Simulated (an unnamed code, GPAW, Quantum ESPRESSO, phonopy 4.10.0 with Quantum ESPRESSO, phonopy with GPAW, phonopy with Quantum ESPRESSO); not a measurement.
## GaP (F-43m): phonons from several programs

Aim: the phonons of GaP (F-43m) from the forces of several programs and bases.

Method: DFT PBE, scalar-relativistic, plane waves, SSSP efficiency pseudopotentials (first level), in Quantum ESPRESSO 7.5.

Most raw output is cut from this account.

## Step 1: Starting point

Symmetry: F-43m, No. 216, cubic system. Conventional cell: a = 5.451 Å, b = 5.451 Å, c = 5.451 Å, α = 90.00°, β = 90.00°, γ = 90.00°. Ga has 4 P at 2.36 Å nearest. Nearest to P lie 4 Ga at 2.36 Å. Farther neighbours are not listed.

## Step 2: A first look

A cheap run with smearing and empty bands tells whether the crystal has a gap, which sets the smearing width and the k meshes later on.

This step: DFT PBE, scalar-relativistic, plane waves, PAW; PAW set soft_1 (unnamed code).

Input file input.yaml:

```yaml
crystal:
  lattice:
    - [0.0, 2.72525, 2.72525]
    - [2.72525, 0.0, 2.72525]
    - [2.72525, 2.72525, 0.0]
  atoms:
    - { symbol: Ga, position: [0.0, 0.0, 0.0] }
    - { symbol: P, position: [0.25, 0.25, 0.25] }
kpoints:
  mp_grid: { grid: [6, 6, 6] }
hamiltonian:
  xc: pbe
  pseudopotentials: { kind: paw, paw: { folder: soft_1 } }
scf:
  occupations: { method: gaussian, width: 0.1 }
output:
  forces: true
  stress: true
  eigenvalues: true
```

Started as:

```
$ dft run input.yaml --threads 8 --pin off --max-ram 17408MiB --backend cpu --events-out ev --progress --plain --runs-dir out
```

Wall time 1.5 s (8 threads of AMD EPYC 7B13 (Zen 3), shared host); peak memory 0.37 GiB.

Numbers from this step:

```
pressure          : 2.554 GPa
gap on the k-mesh : 1.651 eV
volume per atom   : 20.24 Å³
```

A gap of 1.7 eV opens on this mesh, so the crystal is taken as an insulator; the start stands at 2.6 GPa.

## Step 3: The level's own cell, Quantum ESPRESSO PBE

A level has its own equilibrium cell, which is sought here; levels that aren't relaxed below take the first one's cell. Plane waves with SSSP efficiency potentials: the basis doesn't move with the atoms and converges with the cutoff.

This step: DFT PBE, scalar-relativistic, plane waves, SSSP efficiency pseudopotentials (Quantum ESPRESSO 7.5).

Input file relax.py:

```python
import os
import numpy as np
from ase.io import read, write
from ase.calculators.espresso import Espresso, EspressoProfile
from ase.constraints import FixSymmetry
from ase.optimize import BFGS
from ase.filters import FrechetCellFilter

def calculator(label):
    return Espresso(profile=EspressoProfile(command='mpirun -n 8 pw.x -nk 8', pseudo_dir=os.path.abspath('pseudo')), directory=label,
                    pseudopotentials={'Ga': 'Ga.upf', 'P': 'P.upf'}, kpts=(8, 8, 8),
                    input_data=dict(ecutwfc=81.0, ecutrho=648.0, occupations='smearing', smearing='gaussian', degauss=0.002, conv_thr=1e-10,
                                    mixing_beta=0.7, electron_maxstep=200, tprnfor=True, tstress=True))

atoms = read('POSCAR')
atoms.set_constraint(FixSymmetry(atoms, symprec=1e-3))
atoms.calc = calculator('relax')
opt = BFGS(FrechetCellFilter(atoms), trajectory='relax.traj')
if not opt.run(fmax=0.002, steps=80):
    raise RuntimeError('relaxation not converged')
print('cell', atoms.cell.cellpar().round(4), 'volume per atom', round(atoms.get_volume() / len(atoms), 4))
```

Input file POSCAR:

```
Ga P 
 1.0000000000000000
     0.0000000000000000    2.7252500000000000    2.7252500000000000
     2.7252500000000000    0.0000000000000000    2.7252500000000000
     2.7252500000000000    2.7252500000000000    0.0000000000000000
 Ga  P  
   1   1
Direct
  0.0000000000000000  0.0000000000000000 -0.0000000000000000
  0.2500000000000000  0.2500000000000000  0.2500000000000000
```

Started as:

```
$ python relax.py
```

The steps of the relaxation:

```
step  energy less that of the first step (eV)  volume (Å³)
   1                                   0.0000        40.48
   2                                  -0.0039        40.76
   3                                  -0.0097        41.70
   4                                  -0.0097        41.74
```

```
conventional cell, symmetrised  before  after  change
                         a (Å)   5.451  5.506  +1.0 %
                         b (Å)   5.451  5.506  +1.0 %
                         c (Å)   5.451  5.506  +1.0 %
              volume (Å³/atom)   20.24  20.87  +3.1 %
```

The relaxed structure:

```cif
data_structure
_symmetry_space_group_name_H-M 'P 1'
_symmetry_Int_Tables_number 1
_cell_length_a 3.8936
_cell_length_b 3.8936
_cell_length_c 3.8936
_cell_angle_alpha 60.000
_cell_angle_beta 60.000
_cell_angle_gamma 60.000
_cell_volume 41.74
loop_
_atom_site_label
_atom_site_type_symbol
_atom_site_fract_x
_atom_site_fract_y
_atom_site_fract_z
_atom_site_occupancy
Ga1 Ga 0.00000 0.00000 0.00000 1
P2 P 0.25000 0.25000 0.25000 1
```

Worked out from the results:

| Property | Result |
| --- | --- |
| volume per atom | 20.87 Å³ |

The cutoff is raised for this step, since the stress converges more slowly than the forces and a low one would shrink the cell.

## Step 4: Forces on displaced supercells, Quantum ESPRESSO PBE (own cell)

Moving one atom of a 2×2×2 supercell by 0.03 Å and reading all forces gives a row of force constants; symmetry keeps the number of cells small.

Input file forces.py:

```python
import os
import numpy as np
from ase.io import read, write
from ase.calculators.espresso import Espresso, EspressoProfile
from glob import glob

def calculator(label):
    return Espresso(profile=EspressoProfile(command='mpirun -n 8 pw.x -nk 8', pseudo_dir=os.path.abspath('pseudo')), directory=label,
                    pseudopotentials={'Ga': 'Ga.upf', 'P': 'P.upf'}, kpts=(4, 4, 4),
                    input_data=dict(ecutwfc=60.0, ecutrho=480.0, occupations='smearing', smearing='gaussian', degauss=0.002, conv_thr=1e-10,
                                    mixing_beta=0.7, electron_maxstep=200, tprnfor=True, tstress=False))

forces = []
for name in sorted(glob('POSCAR-*')):
    atoms = read(name, format='vasp')
    atoms.calc = calculator(name.replace('POSCAR', 'disp'))
    forces.append(atoms.get_forces())
    print(name, 'energy', round(atoms.get_potential_energy(), 6), 'eV  largest force', round(float(abs(forces[-1]).max()), 5), 'eV/A', flush=True)
np.save('forces.npy', np.array(forces))
```

Input file POSCAR:

```
Ga P 
 1.0000000000000000
     0.0000000000000000    2.7532157999999982    2.7532157999999995
     2.7532157999999995    0.0000000000000000    2.7532158000000000
     2.7532157999999995    2.7532157999999987    0.0000000000000000
 Ga  P  
   1   1
Direct
  0.0000000000000000  0.0000000000000000  0.0000000000000000
  0.2500000000000001  0.2499999999999999  0.2500000000000001
```

Input file displace.py:

```python
import phonopy
from phonopy.interface.calculator import read_crystal_structure, write_supercells_with_displacements

cell, info = read_crystal_structure('POSCAR', interface_mode='vasp')
ph = phonopy.Phonopy(cell, supercell_matrix=[2, 2, 2], primitive_matrix='P')
ph.generate_displacements(distance=0.03)
write_supercells_with_displacements('vasp', ph.supercell, ph.supercells_with_displacements)
ph.save('phonopy_disp.yaml')
print(len(ph.supercells_with_displacements), 'displaced supercells of', len(ph.supercell), 'atoms')
```

Started as:

```
$ python displace.py
$ python forces.py
```

The largest force components lie between 0.22 and 0.24 eV/Å. The forces are taken at 60 Ry, well under the cutoff of the relaxation, so they carry a larger basis error.

## Step 5: Force constants by phonopy, Quantum ESPRESSO PBE (own cell)

Forces over shifts give the constants, symmetry fills in the rest, and the drift of the forces is removed so that the acoustic modes vanish at Γ. Only wavevectors that fit the supercell are exact.

Input file phonons.py:

```python
import numpy as np
import phonopy

ph = phonopy.load('phonopy_disp.yaml', produce_fc=False, is_nac=False)
f = np.load('forces.npy')
ph.forces = f - f.mean(axis=1, keepdims=True)
ph.produce_force_constants()
ph.symmetrize_force_constants()
ph.run_mesh([2, 2, 2], is_gamma_center=True)
for q, w, x in zip(ph.mesh.qpoints, ph.mesh.weights, ph.mesh.frequencies):
    print('q', np.round(q, 4), 'weight', w, 'THz', np.round(x, 3))
ph.run_mesh([15, 15, 15], is_gamma_center=True)
ph.run_thermal_properties(temperatures=[100, 300], cutoff_frequency=0.05)
for t, F, S, C in zip(*ph.thermal_properties.thermal_properties):
    print(f'T {t:.0f} K  F {F:.3f} kJ/mol  S {S:.3f} J/K/mol  Cv {C:.3f} J/K/mol')
```

Started as:

```
$ python phonons.py
```

Numbers from this step:

| Item | Value |
| --- | --- |
| share of modes beyond 3i cm⁻¹ on the dense interpolated mesh | 0 |
| mean frequency | 238.1 cm⁻¹ |
| Debye temperature (second moment) | 490 K |
| logarithmic mean frequency | 202.8 cm⁻¹ |
| lowest frequency on the path | 0 cm⁻¹ |
| highest optical zone-centre mode (no LO-TO term) | 345.3 cm⁻¹ |
| lowest optical zone-centre mode | 345.3 cm⁻¹ |
| lowest mode on the q mesh (acoustic ones at the zone centre apart) | 79.67 cm⁻¹ |
| zero-point energy per atom | 44.28 meV |
| heat capacity at 300 K | 21.98 J/(mol atoms K) |
| vibrational entropy at 300 K | 27.21 J/(mol atoms K) |

No LO-TO term; unit eigenvectors of the mass-weighted matrix. The modes at Γ (shares of kinetic energy by element, %):

```
mode  frequency (cm⁻¹)  symmetry  Ga %  P %
   1               0.0        T2    69   31
   2               0.0        T2    69   31
   3               0.0        T2    69   31
   4             345.3        T2    31   69
   5             345.3        T2    31   69
   6             345.3        T2    31   69
```

Displacements in mode 5 (345.3 cm⁻¹), the largest set to 1:
```
Ga1  0.00 -0.44 -0.02
P2   0.00  1.00  0.04
```

Frequencies (cm⁻¹) at each irreducible wavevector; negative means imaginary. Frequencies by wavevector:

```
q (fractions)  star  mode 1  mode 2  mode 3  mode 4  mode 5  mode 6
        0 0 0     1       0       0       0   345.3   345.3   345.3
     -0.5 0 0     4   79.67   79.67   224.3   342.3   342.3   352.2
  -0.5 -0.5 0     3   101.1   101.1   241.3   341.7   341.7   349.1
```

Phonopy, no LO-TO term. The phonon branches at the labelled points (cm⁻¹):

```
    point  branch 1  branch 2  branch 3  branch 4  branch 5  branch 6
        Γ         0         0         0       345       345       345
  halfway        74        74       164       344       344       351
        X       101       101       241       342       342       349
  halfway       100       118       235       338       342       352
        U        96       149       219       334       341       357
jump to K        96       149       219       334       341       357
  halfway        62       101       165       343       345       352
        Γ         0         0         0       345       345       345
  halfway        56        56       152       344       344       352
        L        80        80       224       342       342       352
  halfway        92       135       213       336       342       356
        W       118       150       212       331       345       356
  halfway       109       124       229       335       343       354
        X       101       101       241       342       342       349
```

The phonon density of states has structure finer than the step of the table below, so its rows give means over 10 cm⁻¹, whole bins alone (the curve runs from -10 to 379 cm⁻¹). Peaks (cm⁻¹: height): Ga 92.6: 0.0279, 212.4: 0.0347, 341.9: 0.0467; P 341.9: 0.160, 354.1: 0.0937.

Phonopy on the run's constants, 17x17x17 mesh, Gaussian sigma 2.8 cm-1. Table of phonon density of states by wavenumber; means over each step; values in 1/cm⁻¹/cell:

```
wavenumber (cm⁻¹)       Ga        P
                0   3.8e-5   1.9e-5
               10   1.5e-4   6.6e-5
               20   4.9e-4   2.2e-4
               30  0.00139   5.9e-4
               40  0.00254  0.00106
               50  0.00384  0.00154
               60  0.00696  0.00268
               70   0.0115  0.00418
               80   0.0213  0.00717
               90   0.0267  0.00819
              100   0.0246  0.00676
              110   0.0152  0.00401
              120   0.0111  0.00303
              130   0.0110  0.00289
              140   0.0113  0.00288
              150   0.0116  0.00287
              160  0.00483  0.00116
              170  0.00316   7.0e-4
              180  0.00442   8.4e-4
              190  0.00680  0.00102
              200   0.0129  0.00122
              210   0.0294  0.00132
              220   0.0169   6.0e-4
              230  0.00515   1.5e-4
              240  0.00146   2.2e-5
              250   2.3e-5        0
              260        0        0
              270        0        0
              280        0        0
              290        0        0
              300        0        0
              310        0        0
              320   2.0e-6   8.4e-5
              330  0.00120   0.0200
              340   0.0285    0.112
              350   0.0196   0.0812
              360  0.00579   0.0318
              370   1.8e-5   8.5e-5
```

Harmonic thermodynamic functions per atom, summed by phonopy over a mesh off the zone centre; melting is ignored. Thermodynamic functions:

```
T (K)  F_vib (meV/atom)  S (J/mol-atom/K)  C_V (J/mol-atom/K)
    0             44.28                 0                   0
   50             43.87             2.605               5.128
  100             41.11             8.144               11.41
  200             26.96             18.83               19.11
  300              2.91             27.21               21.98
  400            -28.79             33.72               23.19
  500            -66.55             38.97                23.8
  600            -109.3             43.34               24.14
  700            -156.2             47.08               24.34
  800            -206.7             50.34               24.48
  900            -260.4             53.23               24.58
 1000            -316.9             55.82               24.65
```

The lowest mode on the 2×2×2 mesh, acoustic ones at Γ apart, lies at 80 cm⁻¹.

## Step 6: Relaxing the cell, GPAW PBE

A level has its own equilibrium cell, which is sought here; levels that aren't relaxed below take the first one's cell. Plane waves don't move with the atoms and converge with the cutoff; the PAW setups add fixed atomic parts.

This step: DFT PBE, scalar-relativistic, plane waves, GPAW PAW setups (GPAW 26.7.0).

Input file relax.py:

```python
import os
import numpy as np
from ase.io import read, write
from gpaw import GPAW, PW, FermiDirac
from ase.constraints import FixSymmetry
from ase.optimize import BFGS
from ase.filters import FrechetCellFilter

def calculator(label):
    return GPAW(mode=PW(650), xc='PBE', kpts={'size': (8, 8, 8), 'gamma': True}, occupations=FermiDirac(0.01),
                convergence={'forces': 1e-4, 'density': 1e-7}, maxiter=200, txt=label + '.txt')

atoms = read('POSCAR')
atoms.set_constraint(FixSymmetry(atoms, symprec=1e-3))
atoms.calc = calculator('relax')
opt = BFGS(FrechetCellFilter(atoms), trajectory='relax.traj')
if not opt.run(fmax=0.002, steps=80):
    raise RuntimeError('relaxation not converged')
print('cell', atoms.cell.cellpar().round(4), 'volume per atom', round(atoms.get_volume() / len(atoms), 4))
```

POSCAR is that of step 4.

Started as:

```
$ mpirun -n 8 gpaw python relax.py
```

Relaxation path:

```
step  energy less that of the first step (eV)  volume (Å³)
   1                                   0.0000        41.74
   2                                  -0.0019        41.94
   3                                  -0.0045        42.58
   4                                  -0.0045        42.60
```

```
conventional cell, symmetrised  before  after  change
                         a (Å)   5.506  5.544  +0.7 %
                         b (Å)   5.506  5.544  +0.7 %
                         c (Å)   5.506  5.544  +0.7 %
              volume (Å³/atom)   20.87  21.30  +2.1 %
```

The relaxed structure:

```cif
data_structure
_symmetry_space_group_name_H-M 'P 1'
_symmetry_Int_Tables_number 1
_cell_length_a 3.9202
_cell_length_b 3.9202
_cell_length_c 3.9202
_cell_angle_alpha 60.000
_cell_angle_beta 60.000
_cell_angle_gamma 60.000
_cell_volume 42.60
loop_
_atom_site_label
_atom_site_type_symbol
_atom_site_fract_x
_atom_site_fract_y
_atom_site_fract_z
_atom_site_occupancy
Ga1 Ga 0.00000 0.00000 0.00000 1
P2 P 0.25000 0.25000 0.25000 1
```

Numbers from this step:

```
volume per atom : 21.30 Å³
```

Its volume is 2.1 % above that of the first level. The cutoff is raised for this step, since the stress converges more slowly than the forces and a low one would shrink the cell.

## Step 7: Displaced cells, GPAW PBE (own cell)

Input file forces.py:

```python
import os
import numpy as np
from ase.io import read, write
from gpaw import GPAW, PW, FermiDirac
from glob import glob
from ase.parallel import parprint, world

def calculator(label):
    return GPAW(mode=PW(600), xc='PBE', kpts={'size': (4, 4, 4), 'gamma': True}, occupations=FermiDirac(0.01),
                convergence={'forces': 1e-4, 'density': 1e-7}, maxiter=200, txt=label + '.txt')

forces = []
for name in sorted(glob('POSCAR-*')):
    atoms = read(name, format='vasp')
    atoms.calc = calculator(name.replace('POSCAR', 'disp'))
    forces.append(atoms.get_forces())
    parprint(name, 'energy', round(atoms.get_potential_energy(), 6), 'eV  largest force', round(float(abs(forces[-1]).max()), 5), 'eV/A', flush=True)
if world.rank == 0:
    np.save('forces.npy', np.array(forces))
```

Input file POSCAR:

```
Ga P 
 1.0000000000000000
     0.0000000000000000    2.7719937999999988    2.7719937999999984
     2.7719937999999993    0.0000000000000000    2.7719937999999980
     2.7719937999999993    2.7719937999999993    0.0000000000000000
 Ga  P  
   1   1
Direct
  0.0000000000000000  0.0000000000000000 -0.0000000000000000
  0.2500000000000000  0.2500000000000000  0.2499999999999999
```

displace.py is that of step 4.

Started as:

```
$ python displace.py
$ mpirun -n 8 gpaw python forces.py
```

Numbers from this step:

```
net force left over, by displaced cell : 0, 0 eV/Å
```

The largest force components lie between 0.22 and 0.25 eV/Å.

(Part 1 of 2 ends here.)

[Host names and launcher messages were left out of these logs when they were recorded.]

[Logs are printed without paths, hosts, clocks, repeated set-up lines and the standing remarks that a program may print on its own settings, such as how far it seeks lower states.]

[Hosts, paths, dates, database ids (printed as entryN), source tags and the programs' standing remarks are cut or masked in the printed files.]
